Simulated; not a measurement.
## InAgTe2 (I-42d): the PBE gap against the k mesh of the density

How far can the k mesh of the density be lowered for the gap of InAgTe2 (I-42d)?

Program: an electronic-structure code. Level of theory: DFT, PBE, plane waves, PAW. Results are calculated unless marked as measured.

**1. Starting point**

It takes space group I-42d (No. 122, tetragonal). The conventional cell has a = 6.467 Å, b = 6.467 Å, c = 12.633 Å, α = 90.00°, β = 90.00°, γ = 90.00°. In has 4 Te at 2.80 Å nearest. Ag has 4 Te at 2.75 Å nearest. Nearest to Te lie 2 Ag at 2.75 Å and 2 In at 2.80 Å. Farther neighbours and most contacts between anions are not listed.

Geometry: measured cell, ions relaxed with PBE. The runs that relaxed it are not among those shown. Spin-orbit coupling is left out unless a step names it. The default PAW set here is soft_2. Its files were made with PBE.

**2. k mesh of the density: 2×2×2**

Input file input.yaml:

```yaml
crystal:
  lattice:
    - [-3.2336, 3.2336, 6.31655]
    - [3.2336, -3.2336, 6.31655]
    - [3.2336, 3.2336, -6.31655]
  atoms:
    - { symbol: In, position: [0.5, 0.5, 0.0] }
    - { symbol: In, position: [0.25, 0.75, 0.5] }
    - { symbol: Ag, position: [0.0, 0.0, 0.0] }
    - { symbol: Ag, position: [0.75, 0.25, 0.5] }
    - { symbol: Te, position: [0.375, 0.3681084196, 0.4931084196] }
    - { symbol: Te, position: [0.6318915804, 0.125, 1.0068915804] }
    - { symbol: Te, position: [0.875, 0.8818915804, 0.5068915804] }
    - { symbol: Te, position: [0.1181084196, 0.625, -0.0068915804] }
kpoints:
  mp_grid: { grid: [2, 2, 2] }
  band_path:
    path:
      - [0.0, 0.0, 0.0]
      - [0.0, 0.0, 0.5]
      - [0.25, 0.25, 0.25]
      - [0.0, 0.5, 0.0]
      - [0.5, 0.5, -0.5]
      - [0.31551681, 0.68448319, -0.31551681]
      - [-0.31551681, 0.31551681, 0.31551681]
      - [-0.13103361, 0.13103361, 0.5]
    npoints: 1
hamiltonian:
  xc: pbe
scf:
  occupations: { method: fixed }
  n_extra_bands: 6
output:
  eigenvalues: true
```

The run is started by

```sh
$ dft run input.yaml --threads 24 --pin off --max-ram 82944MiB --backend cuda --events-out ev --progress --plain --runs-dir out --devices 1 --max-vram 78GiB
```

Numbers of over 12 decimals in the logs are rounded to 6 here.

Log:

```text
scf.n_extra_bands = 6 over 64 filled bands (N_el = 128.0): the run solves 70 bands
GPUs: using 1 of 1 available (devices: 1).
Engine: dft, aarch64-unknown-linux-gnu
Pseudopotentials: kind: paw
Pseudopotential: In, paw, valence charge 13, recommended cutoff 420 eV (normal), In.paw
Pseudopotential: Ag, paw, valence charge 19, recommended cutoff 420 eV (normal), Ag.paw
Pseudopotential: Te, paw, valence charge 16, recommended cutoff 420 eV (normal), Te.paw
Functional definition: PBE
  parameter kappa = 0.804
  parameter beta = 0.066725
  exchange = pbe_x(kappa = kappa, mu = beta*pi^2/3)
  correlation = pbe_c(beta = beta)
device memory: the entry about to start is reckoned to put 7.5 GiB on a device that reports 132.3 GiB free (of which the cap on the GPU budget leaves the run 78.0 GiB)
GPU FFT provider: cuFFT
GPU libraries: cuBLAS 13.8.1, cuFFT 12.4.0, cuSOLVER 12.3.2
GPU matrix products: emulated (plane waves: as basis.precision tells), large ones in fixed point in workspaces of 1.00 GiB
Crystal: 8 atoms, lattice volume = 264.188 Å³
Basis set: ecut = 420 eV, 5149 PW (Γ)
Bands: 70, of which v1, the nominal top of the filled ones, is band 64 counted from 1 (63 counted from 0)
Symmetry: 8 space group operations
Space group: I-42d (ITA 122), of the structure as read, at distance tolerance 6.4e-5 Å
k-points: 4 of 8
Non-local potential: In, projectors of the file, l = 0: 2, l = 1: 2, l = 2: 2, l = 3: 2
Non-local potential: Ag, projectors of the file, l = 0: 3, l = 1: 2, l = 2: 2, l = 3: 1
Non-local potential: Te, projectors of the file, l = 0: 2, l = 1: 2, l = 2: 2, l = 3: 2
PAW form: soft (Blöchl's): semilocal exchange-correlation on the pseudo side does not see the compensation charge
PAW one-centre angular grid: In, 590 points (default); XC on 64 Gauss nodes
PAW one-centre angular grid: Ag, 590 points (default); XC on 64 Gauss nodes
PAW one-centre angular grid: Te, 590 points (default); XC on 64 Gauss nodes
Initial density: superposition of atomic densities (neutral atoms: chi_scale 0, normalization atom), corrected by the library's trained network
Initial wavefunctions: pseudopotential atomic-orbital guess
GPU buffer pool allocated for 157464 grid points (all kernels)
GPU transforms: local potential and band sums: pruned to the plane-wave sphere, on 54×54×54
Functional: x = pbe(κ = 0.804, μ = 0.219515), c = pbe(β = 0.066725)
SCF iter   1: F=—  HF=-54298.569138 eV  |F-HF|=—  |Δ(HF+E_count)|=         —  Δρ=8.44e-4  dr2=2.10e-3  ethr=1.77e-3  ⟨swp⟩=5.0  Hψ=929  notcnv=0  defer=16
preconditioner: auto → Resta (q_TF=auto, 2.418 Å⁻¹)  ε∞=4.7  [insulator: Δε(μ)=0.164 eV  Ē_g=10.098 eV  n_scr=68 (ndim 8)  ℏωp=19.4 eV  f_vac=0.146  ε∞_Penn≈4.7]
SCF iter   2: F=—  HF=-54298.569971 eV  |F-HF|=—  |Δ(HF+E_count)|=   8.33e-4  Δρ=4.31e-4  dr2=3.16e-4  ethr=1.64e-6  ⟨swp⟩=3.0  Hψ=704  notcnv=0  defer=16
SCF iter   3: F=—  HF=-54298.570875 eV  |F-HF|=—  |Δ(HF+E_count)|=   9.04e-4  Δρ=1.97e-4  dr2=8.12e-5  ethr=2.47e-7  ⟨swp⟩=2.0  Hψ=375  notcnv=0  defer=16
SCF iter   4: F=—  HF=-54298.571852 eV  |F-HF|=—  |Δ(HF+E_count)|=   9.78e-4  Δρ=4.16e-5  dr2=5.67e-6  ethr=6.35e-8  ⟨swp⟩=2.0  Hψ=379  notcnv=0  defer=16
SCF iter   5: F=—  HF=-54298.571861 eV  |F-HF|=—  |Δ(HF+E_count)|=   8.48e-6  Δρ=1.33e-5  dr2=6.69e-7  ethr=4.43e-9  ⟨swp⟩=2.0  Hψ=378  notcnv=0  defer=16
SCF iter   6: F=-54298.571862 eV  HF=-54298.571862 eV  |F-HF|=1.27e-7  |Δ(HF+E_count)|=   6.92e-7  Δρ=3.95e-6  dr2=6.79e-8  ethr=7.81e-11  ⟨swp⟩=9.8  Hψ=1056  notcnv=0
SCF 1 converged in 6 iterations: F = -54298.571862 eV  dr2 = 6.79e-8
[...]
device memory: the entry about to start is reckoned to put 10.3 GiB on a device that reports 132.3 GiB free (of which the cap on the GPU budget leaves the run 78.0 GiB)
NSCF: frozen V_eff on 8 k-points
SCF converged after 6 iterations
Free energy (F): -54298.571862 eV
Harris-Foulkes:  -54298.571862 eV  (|F-HF|=1.27e-7)
Internal energy: -54298.571862 eV  (E = F + TS)
E sigma→0 (E₀):  -54298.571862 eV
Fermi energy:    7.831311 eV
--- Per-component energies (eV) ---
  E_band       = -2016.208661
  E_kinetic    = 2265.176606
  E_local      = -15524.754218  (includes V_loc(G=0)·N_el)
  E_nonlocal   = -342.825308
  E_hartree    = 7813.649916
  E_xc         = -1295.911397
  E_vxc        = -1082.913956  (∫ρ·V_xc dr)
  E_paw        = -34768.802093  (= ΣΔE_a)
  E_vpaw       = -2958.187824  (= ΣTr[D̂ρ^β])
  E_aug_tail   = -0.000116  (compensation charges beyond the density's cutoff)
  E_ewald      = -12445.105251
  E_smearing   = -0.000000  (= −TS)
  E_closure    = -0.000000  (closes the sum)
  Σ components = -54298.571862   (vs F -54298.571862, Δ=0.00e0)
--- Band table (eV) ---
  k-point 0: bands = [... 60 lower, 5.7655, 7.7108, 7.7108, 7.8313, 7.9866, 9.6499, 9.7938, 11.2765, ... 2 higher]
  k-point 1: bands = [... 60 lower, 6.8332, 6.8332, 7.2451, 7.2451, 8.7471, 8.7471, 10.6493, 10.6493, ... 2 higher]
  k-point 2: bands = [... 60 lower, 6.1582, 6.4929, 6.5384, 7.1761, 9.6291, 9.9286, 10.7422, 11.3673, ... 2 higher]
  k-point 3: bands = [... 60 lower, 6.4433, 6.4433, 6.7666, 6.7666, 9.3434, 9.3434, 9.8436, 9.8436, ... 2 higher]
```

Run time: 1.8 s. Hardware: 1 × NVIDIA GB200 (shared by 2 runs) with 24 threads of Arm Neoverse V2, shared host; peak memory 1.1 GiB; 2.7 s of CPU time.

In the SCF lines HF is the Harris–Foulkes energy and dr2 the Hartree energy of the density residual, in eV; the loop may stop once dr2 is under the threshold and the program's other checks hold. Hψ counts applications of the Hamiltonian.

Numbers from this step:

* gap: 0.1553 eV
* valence top at: Γ
* conduction bottom at: Γ
* least direct gap: 0.1553 eV

The gap is direct, at Γ.

**3. k mesh of the density: 4×4×4**

input.yaml: that of step 2 with these lines changed.

```diff
@@ -15,3 +15,3 @@
 kpoints:
-  mp_grid: { grid: [2, 2, 2] }
+  mp_grid: { grid: [4, 4, 4] }
   band_path:
```

Log:

```text
[...]
GPUs: using 1 of 1 available (devices: 1).
[...]
GPU FFT provider: cuFFT
GPU libraries: cuBLAS 13.8.1, cuFFT 12.4.0, cuSOLVER 12.3.2
[...]
Crystal: 8 atoms, lattice volume = 264.188 Å³
Basis set: ecut = 420 eV, 5149 PW (Γ)
Bands: 70, of which v1, the nominal top of the filled ones, is band 64 counted from 1 (63 counted from 0)
[... 1 set-up line as in the run before ...]
[...]
--- Band table (eV; the first three rows and the last of 13) ---
  k-point 0: bands = [... 60 lower, 5.7512, 7.6952, 7.6952, 7.8117, 7.9789, 9.6392, 9.7883, 11.2746, ... 2 higher]
  k-point 1: bands = [... 60 lower, 6.2382, 6.3648, 7.0676, 7.5192, 9.2217, 9.6632, 10.6747, 10.9833, ... 2 higher]
  k-point 2: bands = [... 60 lower, 6.8190, 6.8190, 7.2284, 7.2284, 8.7394, 8.7394, 10.6435, 10.6435, ... 2 higher]
  k-point 12: bands = [... 60 lower, 6.4320, 6.4320, 6.7502, 6.7502, 9.3339, 9.3339, 9.8385, 9.8385, ... 2 higher]
[key lines of the parts left out:]
SCF converged after 7 iterations
Free energy (F): -54298.813617 eV
Fermi energy:    7.811653 eV
```

The job ended after 2.2 s (1 × NVIDIA GB200 (shared by 2 runs) with 24 threads; peak memory 1 GiB; 6.3 s of CPU time).

This step gave:

```
gap                  : 0.1673 eV
valence top at       : Γ
conduction bottom at : Γ
least direct gap     : 0.1673 eV
```

The gap is 0.167 eV, +0.012 eV from the run before at this level.

**4. k mesh of the density: 6×6×6 (the default)**

input.yaml, the sections that differ from step 3:

```yaml
kpoints:
  mp_grid: { grid: [6, 6, 6] }
  band_path:
    path:
      - [[0.0, 0.0, 0.0], [0.0, 0.0, 0.5], [0.25, 0.25, 0.25], [0.0, 0.5, 0.0], [0.0, 0.0, 0.0], [0.5, 0.5, -0.5], [0.31551681, 0.68448319, -0.31551681]]
      - [[-0.31551681, 0.31551681, 0.31551681], [0.0, 0.0, 0.0]]
      - [[0.0, 0.0, 0.5], [-0.13103361, 0.13103361, 0.5]]
      - [[0.5, 0.5, -0.13103361], [0.5, 0.5, -0.5]]
    npoints: 10
scf:
  occupations: { method: fermi_dirac, width: 0.02 }
  n_extra_bands: 6
# crystal, hamiltonian, output: as in step 3
```

Log:

```text
[...]
GPUs: using 1 of 1 available (devices: 1).
[...]
GPU FFT provider: cuFFT
GPU libraries: cuBLAS 13.8.1, cuFFT 12.4.0, cuSOLVER 12.3.2
[...]
Crystal: 8 atoms, lattice volume = 264.188 Å³
Basis set: ecut = 420 eV, 5149 PW (Γ)
Bands: 70, of which v1, the nominal top of the filled ones, is band 64 counted from 1 (63 counted from 0)
[... 1 set-up line as in the run before ...]
[...]
--- Band table (eV; the first three rows and the last of 30) ---
  k-point 0: bands = [... 60 lower, 5.7501, 7.6941, 7.6941, 7.8101, 7.9784, 9.6385, 9.7878, 11.2746, ... 2 higher]
  k-point 1: bands = [... 60 lower, 6.0779, 6.4050, 7.4121, 7.6142, 8.9597, 9.7166, 10.5093, 11.0902, ... 2 higher]
  k-point 2: bands = [... 60 lower, 6.3466, 6.4517, 6.9735, 7.4037, 9.2406, 9.3965, 10.6070, 10.8068, ... 2 higher]
  k-point 29: bands = [... 60 lower, 6.4311, 6.4311, 6.7489, 6.7489, 9.3333, 9.3333, 9.8381, 9.8381, ... 2 higher]
[key lines of the parts left out:]
SCF converged after 7 iterations
Free energy (F): -54298.822757 eV
Fermi energy:    7.894392 eV
```

Elapsed: 6.3 s, on 1 × NVIDIA GB200 (shared by 2 runs) with 24 threads; peak memory 1.1 GiB; 8.1 s of CPU time.

This step gave:

```
gap                  : 0.1683 eV
valence top at       : Γ
conduction bottom at : Γ
least direct gap     : 0.1683 eV
```

The gap is 0.168 eV, +0.001 eV from the run before at this level.

**5. k mesh of the density: 8×8×8**

input.yaml, the sections that differ from step 4:

```yaml
kpoints:
  mp_grid: { grid: [8, 8, 8] }
  band_path:
    path:
      - [0.0, 0.0, 0.0]
      - [0.0, 0.0, 0.5]
      - [0.25, 0.25, 0.25]
      - [0.0, 0.5, 0.0]
      - [0.5, 0.5, -0.5]
      - [0.31551681, 0.68448319, -0.31551681]
      - [-0.31551681, 0.31551681, 0.31551681]
      - [-0.13103361, 0.13103361, 0.5]
    npoints: 1
scf:
  occupations: { method: fixed }
  n_extra_bands: 6
# crystal, hamiltonian, output: as in step 4
```

Log:

```text
[...]
GPUs: using 1 of 1 available (devices: 1).
[...]
GPU FFT provider: cuFFT
GPU libraries: cuBLAS 13.8.1, cuFFT 12.4.0, cuSOLVER 12.3.2
[...]
Crystal: 8 atoms, lattice volume = 264.188 Å³
Basis set: ecut = 420 eV, 5149 PW (Γ)
Bands: 70, of which v1, the nominal top of the filled ones, is band 64 counted from 1 (63 counted from 0)
[... 1 set-up line as in the run before ...]
[...]
--- Band table (eV; the first three rows and the last of 59) ---
  k-point 0: bands = [... 60 lower, 5.7499, 7.6939, 7.6939, 7.8099, 7.9784, 9.6384, 9.7877, 11.2746, ... 2 higher]
  k-point 1: bands = [... 60 lower, 5.9674, 6.7376, 7.5748, 7.6489, 8.7503, 9.7082, 10.2457, 11.1416, ... 2 higher]
  k-point 2: bands = [... 60 lower, 6.2370, 6.3634, 7.0661, 7.5179, 9.2212, 9.6626, 10.6742, 10.9826, ... 2 higher]
  k-point 58: bands = [... 60 lower, 6.4310, 6.4310, 6.7488, 6.7488, 9.3332, 9.3332, 9.8380, 9.8380, ... 2 higher]
[key lines of the parts left out:]
SCF converged after 7 iterations
Free energy (F): -54298.823789 eV
Fermi energy:    7.809853 eV
```

Wall time 2.7 s (1 × NVIDIA GB200 (shared by 2 runs) with 24 threads); peak memory 1.1 GiB.

Numbers from this step:

| Item | Value |
| --- | --- |
| gap | 0.1685 eV |
| valence top at | Γ |
| conduction bottom at | Γ |
| least direct gap | 0.1685 eV |

The gap is 0.169 eV, as in the run before at this level.

**6. The series**

Differences are against the last row; a negative gap means that bands overlap, and a run with a band path holds that path's time. Times are wall times on 1 × NVIDIA GB200 (shared by 2 runs) with 24 threads of Arm Neoverse V2, shared host, good to a factor of about two.

| k mesh of the density | gap (eV) | direct gap (eV) | gap error (eV) | energy error (meV/atom) | irreducible k | time |
| --- | --- | --- | --- | --- | --- | --- |
| 2×2×2 | 0.155 | 0.155 | −0.013 | +31.5 | 4 | 1.8 s |
| 4×4×4 | 0.167 | 0.167 | −0.001 | +1.3 | 13 | 2.2 s |
| 6×6×6 | 0.168 | 0.168 | −0.0002 | +0.1 | 30 | 6.3 s |
| 8×8×8 | 0.169 | 0.169 | +0.000 | +0.0 | 59 | 2.7 s |

**7. Outcome**

| Property | Result |
| --- | --- |
| 2×2×2 | 0.155 eV |
| 4×4×4 | 0.167 eV |
| 6×6×6 | 0.168 eV |
| 8×8×8 | 0.169 eV |

In words: The gap holds to 0.02 eV from 2×2×2 on, the cheapest setting tried. At 2×2×2 the gap is off by −0.013 eV and the energy by +31 meV/atom. The gap is read over the mesh and added points near the edges, so meshes differ mainly through the density and, for a hybrid, the exchange operator.

[Paths, hosts, dates, memory and timing lines, banners, echoed tables and standing remarks are left out of the program output.]

[Logs are printed without paths, hosts, clocks, repeated set-up lines and the standing remarks that a program may print on its own settings, such as how far it seeks lower states.]

[Runs of the session that timed out or met a known fault of the program may be left out.]

[Cells called generated may have been cut or substituted from an entry of the Crystallography Open Database or the Materials Project.]

[Hosts, paths, dates, database ids (printed as entryN), source tags and the programs' standing remarks are cut or masked in the printed files.]
